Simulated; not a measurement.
## Where H_O puts its levels in the gap of CaO (Fm-3m)

Aim: at which Fermi levels does H_O in CaO (Fm-3m) change its charge? The model is a cell of 54 host atoms with 1 O taken out and 1 H put in.

Method: place-levels on r2SCAN runs: charge-transition levels and formation energies with image-charge correction and potential alignment at the atomic sites; PAW set soft_1.

### 1. Starting point

The cell holds 54 atoms: 27 Ca, 26 O and 1 H. Cell: a = 10.173 Å, b = 10.173 Å, c = 10.173 Å, α = 60.0°, β = 60.0°, γ = 60.0°. It derives from CaO (space group Fm-3m). Nearest the centre at fractional (0.500, 0.500, 0.500): H28 at 0.00 Å, Ca51 at 2.40 Å, Ca47 at 2.40 Å, Ca35 at 2.40 Å, Ca45 at 2.40 Å, Ca29 at 2.40 Å, Ca33 at 2.40 Å, O22 at 3.39 Å.

Known beforehand: the electronic dielectric constant, 3.85, and the static one, 16.67, computed on the host (DFPT, PBEsol, on the r2SCAN cell), and a cell off the functional's own equilibrium shifts the ionic part.

The cell's shortest repeat is 10.2 Å.

### 2. Charge states

Levels follow from differences of total energies between charge states, each relaxed by itself.

Each atom starts 0.05 Å or so off its site in a random direction: a symmetric start keeps its symmetry, and would miss off-centre moves and Jahn–Teller distortions. Forces are taken at one point at (¼, ¼, ¼). The cell holds 1 electron more than the neutral one, with a uniform background that keeps it neutral on the whole.

The sampling was tested on the host first: at the k-points planned (1x1x1 shifted 0.25 0.25 0.25) its energy lies 0.005 eV an atom from the dense-mesh value, under the bound of 0.02 eV set for this test; that bounds the host's error, not the defect's.

One state's input; the others differ in charge, spin, start and seed, and in occupations where the table says so.

qm1.relax/input.yaml reads:

```yaml
crystal:
  lattice:
    - [0.0, 7.19307716, 7.19307716]
    - [7.19307716, 0.0, 7.19307716]
    - [7.19307716, 7.19307716, 0.0]
  atoms:
    - { symbol: Ca, position: [0.0, 0.0, 0.0] }
    - { symbol: O, position: [0.16666667, 0.16666667, 0.16666667] }
[... 7 atom lines left out ...]
    - { symbol: O, position: [0.16666667, 0.5, 0.5] }
[... 1 atom line left out ...]
    - { symbol: O, position: [0.16666667, 0.5, 0.83333333] }
[... 3 atom lines left out ...]
    - { symbol: O, position: [0.16666667, 0.83333333, 0.5] }
[... 5 atom lines left out ...]
    - { symbol: O, position: [0.5, 0.16666667, 0.5] }
[... 1 atom line left out ...]
    - { symbol: O, position: [0.5, 0.16666667, 0.83333333] }
[... 1 atom line left out ...]
    - { symbol: O, position: [0.5, 0.5, 0.16666667] }
[... 1 atom line left out ...]
    - { symbol: H, position: [0.5, 0.5, 0.5] }
    - { symbol: Ca, position: [0.33333333, 0.33333333, 0.66666667] }
    - { symbol: O, position: [0.5, 0.5, 0.83333333] }
[... 1 atom line left out ...]
    - { symbol: O, position: [0.5, 0.83333333, 0.16666667] }
    - { symbol: Ca, position: [0.33333333, 0.66666667, 0.33333333] }
    - { symbol: O, position: [0.5, 0.83333333, 0.5] }
    - { symbol: Ca, position: [0.33333333, 0.66666667, 0.66666667] }
[... 4 atom lines left out ...]
    - { symbol: O, position: [0.83333333, 0.16666667, 0.5] }
[... 3 atom lines left out ...]
    - { symbol: O, position: [0.83333333, 0.5, 0.16666667] }
    - { symbol: Ca, position: [0.66666667, 0.33333333, 0.33333333] }
    - { symbol: O, position: [0.83333333, 0.5, 0.5] }
    - { symbol: Ca, position: [0.66666667, 0.33333333, 0.66666667] }
[... 3 atom lines left out ...]
    - { symbol: Ca, position: [0.66666667, 0.66666667, 0.33333333] }
[... 1 atom line left out ...]
    - { symbol: Ca, position: [0.66666667, 0.66666667, 0.66666667] }
    - { symbol: O, position: [0.83333333, 0.83333333, 0.83333333] }
  host:
    repeats: [3, 3, 3]
    atoms:
      - { symbol: Ca, position: [0.0, 0.0, 0.0] }
      - { symbol: O, position: [0.5, 0.5, 0.5] }
total_charge: -1
basis:
  ecutwfc: 500
  xc_grid: 2
hamiltonian:
  xc: r2scan
  pseudopotentials: { kind: paw, paw: { folder: soft_1 } }
kpoints:
  mp_grid: { grid: [1, 1, 1], shift: [0.25, 0.25, 0.25] }
scf:
  occupations: { method: fixed }
  max_iter: 100
output:
  forces: true
  charged_corrections:
    epsilon: 3.85
    static_epsilon: 16.67
    defect_position: [0.5, 0.5, 0.5]
relax:
  f_tol: 0.02
  max_steps: 80
  random_displacement: { amplitude: 0.05, seed: 1964 }
checkpoint:
  write: "../qm1.relax.run"
  compress: false
  write_wavefunctions: true
  write_every: 100000
```

Command:

```console
$ dft run input.yaml --threads 4 --pin off --max-ram 15073MiB --backend cpu --events-out ev --progress --plain --runs-dir out
```

Defect states can disperse in a cell of this size, so the energy is taken again at a 2×2×2 shifted mesh, on the relaxed structure.

The run of this state that the levels use, under r2SCAN:

qm1.point/input.yaml reads:

```yaml
crystal:
  checkpoint: "../qm1.relax.run"
  host: checkpoint
total_charge: -1
basis:
  ecutwfc: 500
  xc_grid: 2
hamiltonian:
  xc: r2scan
  pseudopotentials: { kind: paw, paw: { folder: soft_1 } }
kpoints:
  mp_grid: { grid: [2, 2, 2], shift: [0.5, 0.5, 0.5] }
scf:
  occupations: { method: fermi_dirac, width: 0.01 }
  max_iter: 100
output:
  forces: true
  eigenvalues: true
  charged_corrections:
    epsilon: 3.85
    static_epsilon: 16.67
    defect_position: [0.5, 0.5, 0.5]
  eigenstates: { localisation: true }
  populations: true
  band_densities: [{ bands: [v1, v1] }, { bands: [c1, c1] }]
  write_density: true
  write_potential: true
  volumetric_format: npy
  elf: true
checkpoint:
  read: "../qm1.relax.run"
  write: "../qm1.point.run"
  compress: false
  write_wavefunctions: false
  write_every: 100000
```

Relaxations under r2SCAN at one point at (¼, ¼, ¼); times on 4 threads of Arm Neoverse V1, shared host:

```
charge  moment (μB)  occupations    outcome  steps  largest displacement against the far atoms (Å)     time
    −1            0        fixed  converged      9                                            0.09  2.3 min
     0            1        fixed  converged      6                                            0.09  4.4 min
    +1            0        fixed  converged      5                                            0.10     89 s
    +2            1        fixed  converged      5                                            0.10  4.5 min
    −1            2        fixed  converged     12                                            0.10  8.1 min
```

Single points under r2SCAN at a 2×2×2 shifted mesh; times on 4 threads of Arm Neoverse V1, shared host:

```csv
charge,moment (μB),occupations,outcome,time
−1,0,fermi-dirac,converged,2 min
0,1,fermi-dirac,converged,4.1 min
+1,0,fermi-dirac,converged,1.7 min
+2,1,fermi-dirac,converged,3.9 min
−1,2,fermi-dirac,converged,4.2 min
```

Distances (Å) from H28 to the nearest atoms after relaxation with r2SCAN:

| charge | moment (μB) | 1. | 2. | 3. | 4. | 5. | 6. |
| --- | --- | --- | --- | --- | --- | --- | --- |
| −1 | 0 | Ca 2.48 | Ca 2.48 | Ca 2.48 | Ca 2.48 | Ca 2.49 | Ca 2.49 |
| −1 | 2 | Ca 2.49 | Ca 2.49 | Ca 2.49 | Ca 2.49 | Ca 2.50 | Ca 2.50 |
| 0 | 1 | Ca 2.49 | Ca 2.49 | Ca 2.49 | Ca 2.49 | Ca 2.49 | Ca 2.49 |
| +1 | 0 | Ca 2.50 | Ca 2.50 | Ca 2.50 | Ca 2.50 | Ca 2.50 | Ca 2.50 |
| +2 | 1 | Ca 2.49 | Ca 2.49 | Ca 2.49 | Ca 2.49 | Ca 2.49 | Ca 2.50 |

### 3. Placing the levels, r2SCAN

A charged cell interacts with its images and the background, and its potential has another zero than the host's. place-levels removes the first by a point-charge model, screened by the static dielectric constant since the ions have relaxed around the charge, and the second by comparing potentials at atoms far from the defect.

The host is a run of the defect-free crystal in the same cutoffs, grids and k-points, so that basis and sampling errors cancel in part in the differences. The host is run in a cell of 2 atoms on a matching mesh. Its band edges are searched through the zone by a band path, so the gap is smaller than, or equal to, that on the mesh. Chemical potentials are energies per atom of O (O2 molecule) and H (H2 molecule), run with the same functional and cutoff.

levels.point.yaml reads:

```yaml
host:
  run: host.point.run
states: [qm1.point.run, q0_M1.point.run, qp1.point.run, qp2_M1.point.run, qm1_M2.point.run]
geometry_from:
  qm1.point.run: qm1.relax.run
  q0_M1.point.run: q0_M1.relax.run
  qp1.point.run: qp1.relax.run
  qp2_M1.point.run: qp2_M1.relax.run
  qm1_M2.point.run: qm1_M2.relax.run
chemical_potentials:
  O:
    energy: -565.989614
    dataset: <sha256 of the dataset>
  H:
    energy: -15.945394
    dataset: "<sha256 of the dataset>"
epsilon: 3.85
static_epsilon: 16.67
vertical:
  - { from: qm1.point.run, to: qm1.point_neutral.run }
  - { from: qp1.point.run, to: qp1.point_neutral.run }
  - { from: qp2_M1.point.run, to: qp2_M1.point_neutral.run }
  - { from: qm1_M2.point.run, to: qm1_M2.point_neutral.run }
```

Command:

```console
$ dft place-levels levels.point.yaml -- --threads 4 --pin off --max-ram 15073MiB
```

Numbers of over 12 decimals in the logs are rounded to 6 here.

What it wrote:

```text
[... repeated set-up lines and file paths are left out, and long positions are rounded to six places ...]
(+2/+1) 0.000 eV above the valence edge (-0.366 eV without the band-filling correction), 4.197 eV under the conduction edge
(+1/0) 4.232 eV above the valence edge (+4.338 eV without the band-filling correction), in the conduction band
(0/-1) 4.243 eV above the valence edge (+4.501 eV without the band-filling correction), in the conduction band
formation energy of charge +2: +2.386 eV with the Fermi level at the valence edge
formation energy of charge +1: +2.386 eV with the Fermi level at the valence edge
formation energy of charge 0: +6.618 eV with the Fermi level at the valence edge
formation energy of charge -1: +10.861 eV with the Fermi level at the valence edge
vertical -1 to 0: no energy, since no alignment is typed
  the change from vertical[0].from (qm1.point.run) to vertical[0].to (qm1.point_neutral.run): by its potential at epsilon 3.85 it is spread over the cell along a vector, with an rms radius of about 6.9 Å (4.0 4.0 4.0 Å across the planes of the cell's [...]
vertical +1 to 0: no energy, since no alignment is typed
  the change from vertical[1].from (qp1.point.run) to vertical[1].to (qp1.point_neutral.run): by its potential at epsilon 3.85 it is spread over the cell along a vector, with an rms radius of about 6.9 Å (4.0 4.0 4.0 Å across the planes of the cell's [...]
vertical +2 to 0: no energy, since no alignment is typed
  the change from vertical[2].from (qp2_M1.point.run) to vertical[2].to (qp2_M1.point_neutral.run): by its potential at epsilon 3.85 it is spread over the cell along a vector, with an rms radius of about 6.9 Å (4.0 4.0 4.0 Å across the planes of the cell's [...]
vertical -1 to 0: no energy, since no alignment is typed
  the change from vertical[3].from (qm1_M2.point.run) to vertical[3].to (qm1_M2.point_neutral.run): by its potential at epsilon 3.85 it stands at 0.502 0.498 0.501, with an rms radius of about 5.5 Å (3.1 3.1 3.3 Å across the planes of the cell's vectors); [...]
  edges by r2scan, gap 4.197 eV; the host is sampled to repeats of 20.35 Å
  the defect's cells are sampled to repeats of 20.35 Å, like sampling
  charge +2: -64102.6091 eV with its correction of +0.224 eV, at epsilon 16.67, aligned at sites: -0.1635 eV, mean over 21 atomic sites at or beyond 5.09 Å from the defect at [0.5000, 0.5000, 0.5000], with -0.000000 for the charge's moments and without [...]
  states[3] (qp2_M1.point.run): levels filled in part (TS 0.005 eV): its energy is of no whole electron's
  charge +1: -64095.5378 eV with its correction of +0.072 eV, at epsilon 16.67, aligned at sites: -0.0659 eV, mean over 21 atomic sites at or beyond 5.09 Å from the defect at [0.5000, 0.5000, 0.5000], with +0.000000 for the charge's moments and without [...]
  charge 0: +0.000 eV for its dipole among its images, +0.000 omitted
  states[1] (q0_M1.point.run): levels filled in part (TS 0.002 eV): its energy is of no whole electron's
  charge -1: -64071.8251 eV with its correction of +0.078 eV, at epsilon 16.67, aligned at sites: +0.0600 eV, mean over 21 atomic sites at or beyond 5.09 Å from the defect at [0.5000, 0.5000, 0.5000], with +0.000000 for the charge's moments and without [...]
  states[0] (qm1.point.run): levels filled in part (TS 0.003 eV): its energy is of no whole electron's
  charge -1: states[4] (qm1_M2.point.run) stands 0.253 eV higher, with a moment of 2.00 μB against 0.00
  states[4] (qm1_M2.point.run): levels filled in part (TS 0.004 eV): its energy is of no whole electron's
  of states[3] (qp2_M1.point.run): how wide its charge is, is not read beside other atoms or cores, and a band state would take no correction. [...]
  of states[2] (qp1.point.run): how wide its charge is, is not read beside other atoms or cores, and a band state would take no correction. [...]
  of states[1] (q0_M1.point.run): a band-filling correction moves a carrier to the host's band edge, which changes its energy by -0.106 eV; [...]
  of states[0] (qm1.point.run): it parts from the run at its places by a charge that spreads by about 4 Å along one vector (1.4 Å or more is wide), by its potential at epsilon 3.85, taken for that of held ions (one typed too small widens it), where the cell [...]
  of states[4] (qm1_M2.point.run): it parts from the run at its places by a charge that spreads by about 3.3 Å along one vector (1.4 Å or more is wide), by its potential at epsilon 3.85, taken for that of held ions (one typed too small widens it), where the [...]
  vertical[0].from (qm1.point.run): levels filled in part (TS 0.003 eV): its energy is of no whole electron's
  of vertical[0].from (qm1.point.run): it parts from the run at its places by a charge that spreads by about 4 Å along one vector (1.4 Å or more is wide), by its potential at epsilon 3.85, taken for that of held ions (one typed too small widens it), where the [...]
  of vertical[0].to (qm1.point_neutral.run): its moments are held at its close (magnetization.spin_locking), by a field of 0.087 eV a Bohr magneton, and its energy and levels are of the state that this holds: a run that lets them go can end lower; [...]
  of vertical[1].from (qp1.point.run): it parts from the run at its places by a charge that spreads by about 4 Å along one vector (1.4 Å or more is wide), by its potential at epsilon 3.85, taken for that of held ions (one typed too small widens it), where the [...]
  vertical[1].to (qp1.point_neutral.run): levels filled in part (TS 0.004 eV): its energy is of no whole electron's
  of vertical[1].to (qp1.point_neutral.run): its moments are held at its close (magnetization.spin_locking), by a field of 0.093 eV a Bohr magneton, and its energy and levels are of the state that this holds: a run that lets them go can end lower; [...]
  vertical[2].from (qp2_M1.point.run): levels filled in part (TS 0.005 eV): its energy is of no whole electron's
  of vertical[2].from (qp2_M1.point.run): stability_check_not_made; [...]
  vertical[2].to (qp2_M1.point_neutral.run): levels filled in part (TS 0.004 eV): its energy is of no whole electron's
  of vertical[2].to (qp2_M1.point_neutral.run): its moments are held at its close (magnetization.spin_locking), by a field of 0.092 eV a Bohr magneton, and its energy and levels are of the state that this holds: a run that lets them go can end lower; [...]
  vertical[3].from (qm1_M2.point.run): levels filled in part (TS 0.004 eV): its energy is of no whole electron's
  of vertical[3].from (qm1_M2.point.run): its moments are held at its close (magnetization.spin_locking), by a field of 0.189 eV a Bohr magneton, and its energy and levels are of the state that this holds: a run that lets them go can end lower; [...]
  vertical[3].to (qm1_M2.point_neutral.run): levels filled in part (TS 0.003 eV): its energy is of no whole electron's
  of vertical[3].to (qm1_M2.point_neutral.run): its moments are held at its close (magnetization.spin_locking), by a field of 0.090 eV a Bohr magneton, and its energy and levels are of the state that this holds: a run that lets them go can end lower; [...]
```

Wall time 0.61 s (4 threads of Arm Neoverse V1, shared host).

Under r2SCAN the gap is 4.20 eV, (+2/+1) 0.00 (with band filling), (+1/0) 4.23 (outside the gap) (with band filling), (0/−1) 4.24 (outside the gap) (with band filling) eV.

Levels between the charges placed, in eV above the valence top:

|  | gap (eV) | (+2/+1) | (+1/0) | (0/−1) |
| --- | --- | --- | --- | --- |
| r2SCAN | 4.20 | 0.00 | 4.23 | 4.24 |

Corrections by state:

```csv
charge,moment (μB),image terms and alignment (eV),band filling (eV),ε used,"over the lowest of its charge, as the program ranks them, band filling apart (eV)"
+2,1.0,0.224,-0.366,16.67,0.000
+1,0.0,0.072,-,16.67,0.000
0,1.0,0.000,-0.106,-,0.000
−1,0.0,0.078,-0.364,16.67,0.000
−1,2.0,0.101,-,16.67,0.253
```

The charged structures listed were also run neutral, and place-levels reads from each pair, by the potential or the spins, how wide the charge is by which they differ; that can be the carrier of either run.

| charge | rms radius (Å) | spread where it is widest against the cell (Å) | wide from (Å) | reading |
| --- | --- | --- | --- | --- |
| +2 | 6.9 | 4.01 | 1.44 | wide |
| +1 | 6.9 | 4.01 | 1.44 | wide |
| −1 | 6.9 | 4.01 | 1.44 | wide |

The neutral runs of these pairs need not share the spin of the lowest neutral state, and very wide values only mean spread over the cell.

From the program's caveats on the states, each cut to its opening words:

- charge +2 (1 μB), +1: how wide its charge is, is not read beside other atoms or cores, and a band state would take no correction
- charge +2 (1 μB): a band-filling correction moves a carrier to the host's band edge, which changes its energy by -0.366 eV
- charge +2 (1 μB), +1, 0 (1 μB), −1, −1 (2 μB): its alignment with the host at atomic sites is doubtful: the cell is too small to show whether the defect's potential has decayed: take a larger one
- charge +2 (1 μB), 0 (1 μB), −1 (2 μB): flagged: stability check not made
- charge 0 (1 μB): a band-filling correction moves a carrier to the host's band edge, which changes its energy by -0.106 eV
- charge 0 (1 μB): its moments are held at its close (magnetization.spin_locking), by a field of 0.090 eV a Bohr magneton, and its energy and levels are of the state that this [...]
- charge −1: it parts from the run at its places by a charge that spreads by about 4 Å along one vector (1.4 Å or more is wide), by its potential at epsilon 3.85, taken for [...]
- charge −1: a band-filling correction moves a carrier to the host's band edge, which changes its energy by -0.364 eV
- charge −1: the host's ions (past the first shell or, of a walk that freed a part, those that it held) aren't shown at rest: they stand up to 0.032 Å off their sites, 0.41 [...]
- charge −1 (2 μB): it parts from the run at its places by a charge that spreads by about 3.3 Å along one vector (1.4 Å or more is wide), by its potential at epsilon 3.85, taken [...]
- charge −1 (2 μB): its moments are held at its close (magnetization.spin_locking), by a field of 0.189 eV a Bohr magneton, and its energy and levels are of the state that this [...]

Chemical potentials of the elements' reference phases, run alike. Formation energy by charge state (elemental references; gap 4.20 eV):

| charge | at valence top (eV) | at conduction bottom (eV) | correction included (eV) |
| --- | --- | --- | --- |
| +2 | 2.39 | 10.78 | -0.14 |
| +1 | 2.39 | 6.58 | 0.07 |
| 0 | 6.62 | 6.62 | -0.11 |
| −1 | 10.86 | 6.66 | -0.29 |

| Fermi level (eV) | lowest formation energy (eV) |
| --- | --- |
| 0.00 | 2.39 |
| 0.38 | 2.77 |
| 0.76 | 3.15 |
| 1.14 | 3.53 |
| 1.53 | 3.91 |
| 1.91 | 4.29 |
| 2.29 | 4.68 |
| 2.67 | 5.06 |
| 3.05 | 5.44 |
| 3.43 | 5.82 |
| 3.82 | 6.20 |
| 4.20 | 6.58 |

(Part 1 of 2 ends here.)

[Logs are printed without paths, hosts, clocks, repeated set-up lines and the standing remarks that a program may print on its own settings, such as how far it seeks lower states.]

[Hosts, paths, dates, database ids (printed as entryN), source tags and the programs' standing remarks are cut or masked in the printed files.]

[Where a table of states has a column of steps, it counts the stored structures, which are thinned; the runs took as many ionic steps or more.]

[A defect's name tells the site on which it was built; relaxed atoms can leave that site.]

[For some hosts the program warned that the k-mesh of the response run may be too coarse for force constants and the static dielectric constant; such warnings are not shown here.]
